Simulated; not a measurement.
**LiTiTe2 (P-3m1): Hubbard U and Hund's J by constrained RPA**

The structure is trigonal, space group P-3m1 (No. 164). The conventional cell has a = 4.002 Å, b = 4.002 Å, c = 6.879 Å, α = 90.00°, β = 90.00°, γ = 120.00°. Nearest to Li lie 6 Te at 2.93 Å. Ti has 6 Te at 2.83 Å nearest. Nearest to Te lie 3 Ti at 2.83 Å and 3 Li at 2.93 Å. Farther neighbours and most contacts between anions are not listed.

| Property | Result |
| --- | --- |
| method | DFT, LDA, plane waves, PAW (and 1 further level or step) |
| program | unnamed code |
| settings of one run | cutoff 420 eV, 6×6×4 k-mesh, smearing width 0.08 eV, default PAW, coordination {"Ti": "octahedral"}, magnetic state non-magnetic by constraint, PAW set soft 2 |
| cost | 3 runs, 14 min in all on 4 threads of Arm Neoverse V1, shared host (the runs of this entry) |
| notes | The cell and positions are those that the Materials Project relaxed with its own functionals (PBE, PBE+U or r2SCAN), kept fixed. Limits: no spin-orbit coupling. The bands cross the Fermi level under this constraint, which need not be the crystal’s state: magnetic order, correlation or a lattice distortion may open a gap. |
| Ti t2g | U 1.51 eV, U′ 0.91 eV, J 0.29 eV, bare V 12.2 eV |
| Ti d | U 1.57 eV, U′ 1.01 eV, J 0.26 eV, bare V 12.0 eV |
| method | constrained RPA on non-magnetic LDA, 6×6×4 mesh, static |

For Ti t2g, screening cuts the on-site interaction from 12.21 eV to 1.51 eV (12 %), while J goes only from 0.41 eV to 0.29 eV: the monopole is screened far more than the multipoles. U − 2J differs from U′ by +0.02 eV, so the Kanamori relation holds well.

[Runs of the session that timed out or met a known fault of the program may be left out.]

[Hosts, paths, dates, database ids (printed as entryN), source tags and the programs' standing remarks are cut or masked in the printed files.]
